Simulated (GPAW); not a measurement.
Two runs on BaLiF3 (Pm-3m).

```xyz
5
Lattice="3.9886 0.0000 0.0000 0.0000 3.9886 0.0000 0.0000 0.0000 3.9886" Properties=species:S:1:pos:R:3 pbc="T T T"
Ba    0.0000    0.0000    0.0000
Li    1.9943    1.9943    1.9943
F     0.0000    1.9943    1.9943
F     1.9943    1.9943    0.0000
F     1.9943    0.0000    1.9943
```

The cell and positions are those that the Materials Project relaxed with its own functionals (PBE, PBE+U or r2SCAN), kept fixed. Spin-orbit coupling is left out unless a run names it.

The first (GPAW, G0W0 on LDA, PAW, 4×4×4 mesh, 135 bands, screening to 96 eV, Godby-Needs plasmon pole) moved the gap on the mesh from 6.51 eV to 9.78 eV.

What gap does the second give (GPAW, G0W0 on LDA, PAW, 4×4×4 mesh, 135 bands, screening to 96 eV, full frequency, Hilbert transform)?

9.79 eV, that is +0.01 eV from the first. These two treatments agree here; that need not hold for other pole counts or grids.

These stock PAW sets were not made for GW.

In the G0W0 run levels were corrected at 1 k point alone, so a gap called «on the mesh» is the least over those, and an edge elsewhere would be missed.

Wall times in the study that this comes from, which may hold more runs than are used here (GPAW, LDA, BaLiF3, 5 atoms, cutoff 600 eV), all on 4 MPI ranks of Arm Neoverse V1, shared host:

| run | k-mesh | bands | screening cutoff | frequencies | wall time |
| --- | --- | --- | --- | --- | --- |
| SCF | 6×6×6 | – | – | – | 8.6 s |
| states at fixed density | 4×4×4 | 301 | – | – | 35 s |
| G0W0 | 4×4×4 | 135 | 96 eV | plasmon pole | 45 s |
| G0W0 | 4×4×4 | 135 | 96 eV | full frequency | 80 s |

Each time is that of one step. Some steps read the files of earlier runs, which need not all be listed here.

[Paths, hosts, dates, memory and timing lines, banners, echoed tables and standing remarks are left out of the program output.]

[Logs are printed without paths, hosts, clocks, repeated set-up lines and the standing remarks that a program may print on its own settings, such as how far it seeks lower states.]

[Runs of the session that timed out or met a known fault of the program may be left out.]

[Hosts, paths, dates, database ids (printed as entryN), source tags and the programs' standing remarks are cut or masked in the printed files.]
